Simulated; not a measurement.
## Glassy 77SiO2-6SrO-3MgO-10CaO-3Fe2O3 (mol %) (89 atoms): cheaper and dearer calculations compared

One fixed geometry of glassy 77SiO2-6SrO-3MgO-10CaO-3Fe2O3 (mol %) (89 atoms) is solved on a ladder of settings. A setting counts as converged where the r.m.s. difference of forces stays under 1 % of the r.m.s. force.

Method: Kohn-Sham DFT, PBE, PAW (set soft_2), plane waves.

Most raw output is cut from this account.

**1. The starting structure**

The cell holds 89 atoms: 24 Si, 2 Sr, 1 Mg, 3 Ca, 2 Fe and 57 O. Cell: a = 10.523 Å, b = 10.523 Å, c = 10.523 Å, α = 90.0°, β = 90.0°, γ = 90.0°. 89 atoms (24 Si, 2 Sr, 1 Mg, 3 Ca, 2 Fe, 57 O) placed at random at 2.58 g/cm³, melted at 4000 K for 10 ps at fixed volume with the Morse and Coulomb pair potential with partial charges (Pedone, Malavasi, Menziani, Cormack and Segre, J. Phys. Chem. B 110, 11780 (2006)). Quenched from 4000 K to 300 K at 100 K/ps and fixed volume, held 10 ps at zero pressure, then minimised at fixed cell.

Limits known from the start: The quench rate of 100 K/ps is orders of magnitude faster than experiment, which tends to freeze in extra defects. The network of bonds at the start is that of the classical potential that made the cell, and needn't be the one that DFT or experiment would give. Without a Hubbard term or exact exchange, open shells on Fe are likely too delocalised. Only the Γ point is sampled in the main run, in a cell whose shortest periodic width is 11 Å.

**2. Plane-wave single point**

The first run fixes the reference, at a cutoff of 420 eV.

input.yaml

```yaml
crystal:
  lattice:
    - [10.5227, 0.0, 0.0]
    - [0.0, 10.5227, 0.0]
    - [0.0, 0.0, 10.5227]
  atoms:
    - { symbol: Si, position: [0.72651, 0.55933, 0.64587] }
    - { symbol: Si, position: [0.95708, 0.93359, 0.24512] }
    - { symbol: Si, position: [0.20732, 0.89777, 0.9034] }
    - { symbol: Si, position: [0.31767, 0.89981, 0.62277] }
    - { symbol: Si, position: [0.8529, 0.16306, 0.139] }
    - { symbol: Si, position: [0.30904, 0.47608, 0.78032] }
    - { symbol: Si, position: [0.48633, 0.6878, 0.71961] }
    - { symbol: Si, position: [0.07244, 0.74152, 0.57569] }
[... 77 atom lines left out ...]
    - { symbol: O, position: [0.97219, 0.84339, 0.6409] }
    - { symbol: O, position: [0.85146, 0.91389, 0.35006] }
    - { symbol: O, position: [0.95799, 0.09184, 0.22441] }
    - { symbol: O, position: [0.5163, 0.09165, 0.35713] }
magnetization:
  spin_polarized: true
kpoints:
  mp_grid: { grid: [1, 1, 1] }
hamiltonian:
  xc: pbe
scf:
  occupations: { method: gaussian, width: 0.025 }
  lower_state_search: "off"
output:
  forces: true
  stress: true
  populations: true
  dos:
    method: { smearing: { sigma: 0.1 } }
    de: 0.1
    projected: { site_lists: { Ca: [Ca], Fe: [Fe], Mg: [Mg], O: [O], Si: [Si] } }
  eigenvalues: true
  write_density: true
  write_potential: true
  volumetric_format: npy
  elf: true
```

Command:

```
dft run input.yaml --threads 8 --pin off --max-ram 15872MiB --backend cpu --events-out ev --progress --plain --runs-dir out
```

Wall time 27 s (8 threads of Intel Xeon Platinum 8488C (Sapphire Rapids), shared host); peak memory 2.6 GiB.

Numbers from this run:

```
free energy                                      : -71113.7897 eV
free energy per atom                             : -799.0313 eV/atom
SCF cycles                                       : 22
pressure                                         : 5.323 GPa
r.m.s. force component                           : 0.9298 eV/Å
longest force                                    : 3.166 eV/Å
Fermi energy                                     : 5.435 eV
gap (highest filled to lowest empty level) : 0.5266 eV
absolute moment                                  : 9.966 μB
spilling of the projection                       : 0.01265
```

The r.m.s. force component of 0.93 eV/Å and the pressure of 5.3 GPa set the scale for the differences below.

**3. Own harder PAW set (930 eV)**

Another set of potentials is tried, to see how much of the result hangs on them. Both sets freeze the same number of core electrons. Besides, the cutoff goes from 420 to 930 eV.

This step: Kohn-Sham DFT, PBE, PAW (dft set), plane waves.

input.yaml, the sections that differ from step 2:

```yaml
hamiltonian:
  xc: pbe
  pseudopotentials: { kind: paw, source: dft }
output:
  forces: true
  stress: true
  populations: true
  dos:
    method: { smearing: { sigma: 0.15 } }
    de: 0.1
    projected: { site_lists: { Ca: [Ca], Fe: [Fe], Mg: [Mg], O: [O], Si: [Si] } }
  eigenvalues: true
# crystal, magnetization, kpoints, scf: as in step 2
```

Elapsed: 77 s, on 8 threads; peak memory 8.2 GiB; 9.3 min of CPU time.

Keys that differ from the reference: hamiltonian.pseudopotentials.kind = "paw" and hamiltonian.pseudopotentials.source = "dft".

Forces differ from the reference by 4.9 meV/Å r.m.s., 0.53 % of their size; the pressure by -0.083 GPa. It took 77 s and 22 cycles; the reference's time can't be set against it, since the two runs asked for unlike analyses.

**4. Functional RPBE**

This functional strengthens the gradient correction of exchange, which tends to weaken binding against PBE.

This step: Kohn-Sham DFT, RPBE, PAW (set soft_2), plane waves.

Edit input.yaml of step 3 so:

```diff
@@ -12,4 +12,3 @@
 hamiltonian:
-  xc: pbe
-  pseudopotentials: { kind: paw, source: dft }
+  xc: rpbe
 scf:
@@ -22,3 +21,3 @@
   dos:
-    method: { smearing: { sigma: 0.15 } }
+    method: { smearing: { sigma: 0.08 } }
     de: 0.1
```

It took 25 s on 8 threads; peak memory 2.6 GiB; 2.9 min of CPU time.

Forces differ from the reference by 63 meV/Å r.m.s., 6.8 % of their size; the pressure by +3.4 GPa and the gap by +0.045 eV.

**5. K-mesh 2×2×2**

A denser mesh tests the sampling of the Brillouin zone.

This step: Kohn-Sham DFT, PBE, PAW (set soft_2), plane waves.

Edit input.yaml of step 4 so:

```diff
@@ -10,5 +10,5 @@
 kpoints:
-  mp_grid: { grid: [1, 1, 1] }
+  mp_grid: { grid: [2, 2, 2] }
 hamiltonian:
-  xc: rpbe
+  xc: pbe
 scf:
```

Wall time 2.8 min (8 threads); peak memory 12 GiB; 21 min of CPU time.

The program notes that it cut back its work space to fit the memory limit.

Forces differ from the reference by 4.7 meV/Å r.m.s., 0.50 % of their size, within a tolerance of 1 %; the energy by -0.87 meV/atom and the gap by -0.0052 eV. It took 2.8 min and 22 cycles; the reference's time can't be set against it, since the two runs asked for unlike analyses.

**6. RPW86 exchange with PBE correlation+rVV10**

The model changes to rPW86 exchange with PBE correlation+rVV10: the semilocal functional is swapped along with the treatment of dispersion, so the differences belong to both.

This step: Kohn-Sham DFT, rPW86 exchange with PBE correlation+rVV10, PAW (set soft_2), plane waves.

Edit input.yaml of step 5 so:

```diff
@@ -10,5 +10,6 @@
 kpoints:
-  mp_grid: { grid: [2, 2, 2] }
+  mp_grid: { grid: [1, 1, 1] }
 hamiltonian:
-  xc: pbe
+  xc: { exchange: rpw86, correlation: pbe }
+  dispersion: rvv10
 scf:
```

The job ended after 38 s (8 threads; peak memory 3 GiB; 4.5 min of CPU time).

Keys that differ from the reference: hamiltonian.dispersion = "rvv10", hamiltonian.xc removed, hamiltonian.xc.correlation = "pbe" and hamiltonian.xc.exchange = "rpw86".

Forces differ from the reference by 53 meV/Å r.m.s., 5.7 % of their size; the pressure by -0.41 GPa and the gap by -0.066 eV.

**7. Cutoff 600 eV**

The basis is enlarged, to see how much basis error the reference still holds. It goes from 420 to 600 eV.

This step: Kohn-Sham DFT, PBE, PAW (set soft_2), plane waves.

input.yaml, the sections that differ from step 6:

```yaml
hamiltonian:
  xc: pbe
output:
  forces: true
  stress: true
  populations: intrinsic
  dos:
    method: { smearing: { sigma: 0.1 } }
    de: 0.1
    projected: { site_lists: { Ca: [Ca], Fe: [Fe], Mg: [Mg], O: [O], Si: [Si] } }
  eigenvalues: true
basis:
  ecutwfc: "600 eV"
# crystal, magnetization, kpoints, scf: as in step 6
```

It took 42 s on 8 threads; peak memory 4.2 GiB.

Forces differ from the reference by 0.62 meV/Å r.m.s., 0.067 % of their size, well within a tolerance of 1 %; the energy by -3.6 meV/atom. It took 42 s and 25 cycles; the reference's time can't be set against it, since the two runs asked for unlike analyses.

**8. Support functions medium**

With localised support functions most steps grow linearly with size, though the diagonalisation grows faster unless the density matrix is cut; this run measures error and cost at this size. Besides, the program derives a nominal cutoff of 464 eV for this run, against the reference's 420.

This step: Kohn-Sham DFT, PBE, PAW (set soft_2), localised support functions (medium).

input.yaml, the sections that differ from step 7:

```yaml
scf:
  occupations: { method: gaussian, width: 0.025 }
  eigensolver: { kind: { support_functions: { accuracy: medium } } }
  max_iter: 150
  lower_state_search: "off"
output:
  forces: true
  stress: true
  populations: true
  dos:
    method: { smearing: { sigma: 0.15 } }
    de: 0.1
    projected: { site_lists: { Ca: [Ca], Fe: [Fe], Mg: [Mg], O: [O], Si: [Si] } }
# crystal, magnetization, kpoints, hamiltonian: as in step 7
# basis: removed
```

It took 3.1 min on 8 threads; peak memory 3.8 GiB; 24 min of CPU time.

The program notes that the band table was not solved further than the SCF left it, the stability of the SCF solution was not settled and it switched symmetry off.

Keys that differ from the reference: support_functions.accuracy = "medium" and scf.max_iter = 150.

Forces differ from the reference by 0.72 meV/Å r.m.s., 0.077 % of their size, well within a tolerance of 1 %; the energy by -4.7 meV/atom. It took 3.1 min and 26 cycles; the reference's time can't be set against it, since the two runs asked for unlike analyses.

**9. Another setting: hamiltonian.xc = "pbesol"**

PBEsol restores the gradient expansion of exchange for slowly varying densities and usually gives shorter bonds in solids than PBE. Changed here: hamiltonian.xc = "pbesol".

This step: Kohn-Sham DFT, PBEsol, PAW (set soft_2), plane waves.

input.yaml, the sections that differ from step 8:

```yaml
hamiltonian:
  xc: pbesol
scf:
  occupations: { method: gaussian, width: 0.025 }
  lower_state_search: "off"
output:
  forces: true
  stress: true
  populations: true
  dos:
    method: { smearing: { sigma: 0.15 } }
    de: 0.1
    projected: { site_lists: { Ca: [Ca], Fe: [Fe], Mg: [Mg], O: [O], Si: [Si] } }
  eigenvalues: true
# crystal, magnetization, kpoints: as in step 8
```

It took 19 s on 8 threads; peak memory 2.6 GiB.

Forces differ from the reference by 58 meV/Å r.m.s., 6.2 % of their size; the pressure by -3.2 GPa and the gap by -0.017 eV.

**10. Cost against change**

Each row is set against the plane-wave reference (Kohn-Sham DFT, PBE, PAW (set soft_2), plane waves; r.m.s. force component 0.930 eV/Å). Energies are set beside the reference only for runs with its functional, potentials and electron count. The program adds a Pulay correction for the finite basis to its stress, so pressure follows the cutoff otherwise than in a code without one. Times are for 8 threads of Intel Xeon Platinum 8488C (Sapphire Rapids), shared host. The reference's time includes ELF and grids, which some other runs skip.

| run | Δ force, r.m.s. (meV/Å) | share of r.m.s. force (%) | Δ energy (meV/atom) | Δ pressure (GPa) | Δ gap (eV) | cycles | time | host memory (GiB) | moment (μB) |
| --- | --- | --- | --- | --- | --- | --- | --- | --- | --- |
| reference | - | - | - | - | - | 22 | 27 s | 2.6 | 0.0 |
| own harder PAW set (930 eV) | 4.90 | 0.527 | - | -0.0827 | 0.0022 | 22 | 77 s | 8.2 | 0.0 |
| functional RPBE | 62.8 | 6.75 | - | 3.43 | 0.0448 | 21 | 25 s | 2.6 | 0.0 |
| k-mesh 2×2×2 | 4.67 | 0.502 | -0.867 | 0.0054 | -0.0052 | 22 | 2.8 min | 12 | 0.0 |
| rPW86 exchange with PBE correlation+rVV10 | 52.7 | 5.67 | - | -0.408 | -0.0663 | 27 | 38 s | 3.0 | 0.0 |
| cutoff 600 eV | 0.621 | 0.0668 | -3.55 | 0.0015 | 1.0e-4 | 25 | 42 s | 4.2 | 0.0 |
| support functions medium | 0.721 | 0.0775 | -4.69 | -0.0041 | 7.0e-4 | 26 | 3.1 min | 3.8 | 0.0 |
| hamiltonian.xc = "pbesol" | 57.6 | 6.20 | - | -3.19 | -0.0165 | 24 | 19 s | 2.6 | 0.0 |

**11. The reference in detail**

With the settings judged, the reference run is read for its physics.

Length of the force by element:

| element | coordination | atoms | mean length of the force (eV/Å) | spread | least | most |
| --- | --- | --- | --- | --- | --- | --- |
| Ca | all | 3 | 1.06 | 0.398 | 0.639 | 1.60 |
| Fe | all | 2 | 0.98 | 0.127 | 0.853 | 1.11 |
| Mg | all | 1 | 0.856 | 0 | 0.856 | 0.856 |
| O | all | 57 | 1.52 | 0.629 | 0.351 | 3.17 |
| Si | all | 24 | 1.54 | 0.712 | 0.215 | 2.79 |
| Sr | all | 2 | 0.744 | 0.155 | 0.589 | 0.899 |

Löwdin charges by element (they lack the spilled electrons, 0.075 e an atom on average):

| element | coordination | atoms | mean charge (e) | spread | least | most |
| --- | --- | --- | --- | --- | --- | --- |
| Ca | all | 3 | 1.76 | 8.0e-4 | 1.76 | 1.77 |
| Fe | all | 2 | 1.54 | 0.0037 | 1.53 | 1.54 |
| Mg | all | 1 | 1.64 | 0 | 1.64 | 1.64 |
| O | all | 57 | -0.851 | 0.0749 | -1.04 | -0.777 |
| Si | all | 24 | 1.73 | 0.0355 | 1.66 | 1.80 |
| Sr | all | 2 | 1.82 | 0.0097 | 1.81 | 1.83 |

Magnetic moments by element:

| element | coordination | atoms | mean moment (μB) | spread | least | most |
| --- | --- | --- | --- | --- | --- | --- |
| Ca | all | 3 | -4.0e-4 | 3.0e-4 | -8.0e-4 | -1.0e-4 |
| Fe | all | 2 | -0.0074 | 3.61 | -3.62 | 3.60 |
| Mg | all | 1 | -1.0e-4 | 0 | -1.0e-4 | -1.0e-4 |
| O | all | 57 | -2.0e-4 | 0.0501 | -0.182 | 0.175 |
| Si | all | 24 | 0 | 0.0015 | -0.0045 | 0.0054 |
| Sr | all | 2 | 1.0e-4 | 0.001 | -9.0e-4 | 0.001 |

States in the cell by windows of 1 eV, zero at the Fermi level; the larger projections on atomic orbitals stand beside the total:

| from (eV) | to (eV) | total up | total down | O p | Si p | Fe d |
| --- | --- | --- | --- | --- | --- | --- |
| -10 | -9 | 6.1 | 6.1 | 8.5 | 1.1 | 0.0 |
| -9 | -8 | 8.2 | 8.2 | 12.0 | 2.3 | 0.0 |
| -8 | -7 | 16.1 | 15.1 | 23.7 | 5.6 | 0.4 |
| -7 | -6 | 7.7 | 9.3 | 12.7 | 2.1 | 1.1 |
| -6 | -5 | 22.9 | 21.2 | 35.4 | 3.5 | 2.0 |
| -5 | -4 | 29.5 | 29.6 | 50.2 | 2.7 | 2.7 |
| -4 | -3 | 27.1 | 28.6 | 49.8 | 1.7 | 2.0 |
| -3 | -2 | 27.8 | 26.6 | 49.9 | 1.0 | 1.6 |
| -2 | -1 | 18.7 | 17.8 | 33.2 | 0.8 | 1.4 |
| -1 | 0 | 5.0 | 6.7 | 10.5 | 0.2 | 0.7 |
| 0 | 1 | 0.3 | 3.3 | 0.6 | 0.0 | 2.9 |
| 1 | 2 | 2.7 | 1.7 | 0.7 | 0.0 | 3.4 |
| 2 | 3 | 3.0 | 1.0 | 0.5 | 0.1 | 1.4 |
| 3 | 4 | 2.6 | 2.5 | 0.2 | 0.3 | 0.0 |
| 4 | 5 | 11.3 | 11.1 | 0.8 | 2.1 | 0.0 |

Between -26 and -10 eV lie 158 more states.

The stored curve holds about 496 of the 530 electrons; the rest, give or take the few that broadening carries across the Fermi level, lie in deeper levels below its range.

Not all projections were asked for or kept, so they needn't add up to the total.

The levels nearest the highest filled one (over half full), pooled over k-points and spins:

| level less the highest filled one (eV) | occupation |
| --- | --- |
| -0.406 | 1 |
| -0.378 | 1 |
| -0.336 | 1 |
| -0.243 | 1 |
| -0.148 | 1 |
| 0 | 1 |
| 0.527 | 0 |
| 0.744 | 0 |
| 1.10 | 0 |
| 1.34 | 0 |
| 1.34 | 0 |
| 1.42 | 0 |

Spin density in the ac plane at fractional y = 0.614, with atoms of Si and Mg and Ca and O within 0.2 Å of it.

Values in units of 1e-3 e/Å³, 13 rows by 16 columns, each cell a mean:
```
 0.0  0.0  0.0  0.0  0.0  0.0 -0.1 -0.1  0.0  0.1  0.0  0.0  0.0  0.0  0.0  0.1
 0.0  0.0  0.0  0.0  0.0  0.0 -0.1  0.0 -0.1 -0.1  0.0  0.0  0.0  0.0  0.0  0.0
 0.0  0.0  0.0  0.0  0.0 -1.4 -1.7  0.0  0.0  0.0  0.0  0.0  0.1  0.1  0.0  0.0
 0.1  0.1  0.0  0.0 -0.6 -8.8 -6.7 -0.3  0.0  0.0  0.0  0.0  0.4  0.4  0.1  0.0
 0.2  0.8  0.1  0.0 -0.3 -1.2 -0.4  0.0  0.0  0.0  0.0  0.0  0.0  0.1  0.0  0.0
 0.0  0.1  0.0  0.0  0.0  0.0  0.0  0.0  0.0  0.0  0.0  0.0  0.0  0.0  0.0  0.0
 0.0  0.0  0.0  0.0  0.0  0.0  0.0  0.0  0.0  0.0  0.0  0.0  0.0  0.0  0.0  0.0
 0.0  0.0  0.0  0.0  0.0  0.0  0.0  0.0  0.0  0.0  0.0  0.0  0.0  0.0  0.0  0.0
 0.0  0.0  0.0  0.0  0.0  0.0  0.0  0.0  0.0  0.0  0.0  0.0  0.0  0.0  0.0  0.0
 0.0  0.0  0.0 -0.3  0.0  0.0  0.0 -0.1  0.0  0.0  0.0  0.0  0.0  0.0  0.0  0.0
 0.0  0.0  0.0  0.0  0.0  0.0  0.0  0.0  0.0 -0.4 -0.3  0.0  0.0  0.0  0.0  0.0
 0.0  0.0  0.0  0.0  0.0  0.0  0.0  0.1 -0.4 -2.8 -1.2 -0.2 -0.2  0.0  0.0  0.0
 0.0  0.0  0.0  0.0  0.0 -0.1  0.0  0.1 -0.1 -2.1 -0.7 -0.9 -0.7  0.0  0.0  0.0
```
Columns run along a (10.5 Å), rows up along c (10.5 Å). Atoms in or near the plane, at fractional coordinates: Si at (0.35, 0.35), Mg at (0.07, 0.85), Ca at (0.30, 0.05), O at (0.58, 0.62), O at (0.21, 0.27), O at (0.07, 0.66), O at (0.36, 0.73).

[end of part 1 of 2]

[Logs are printed without paths, hosts, clocks, repeated set-up lines and the standing remarks that a program may print on its own settings, such as how far it seeks lower states.]

[Hosts, paths, dates, database ids (printed as entryN), source tags and the programs' standing remarks are cut or masked in the printed files.]
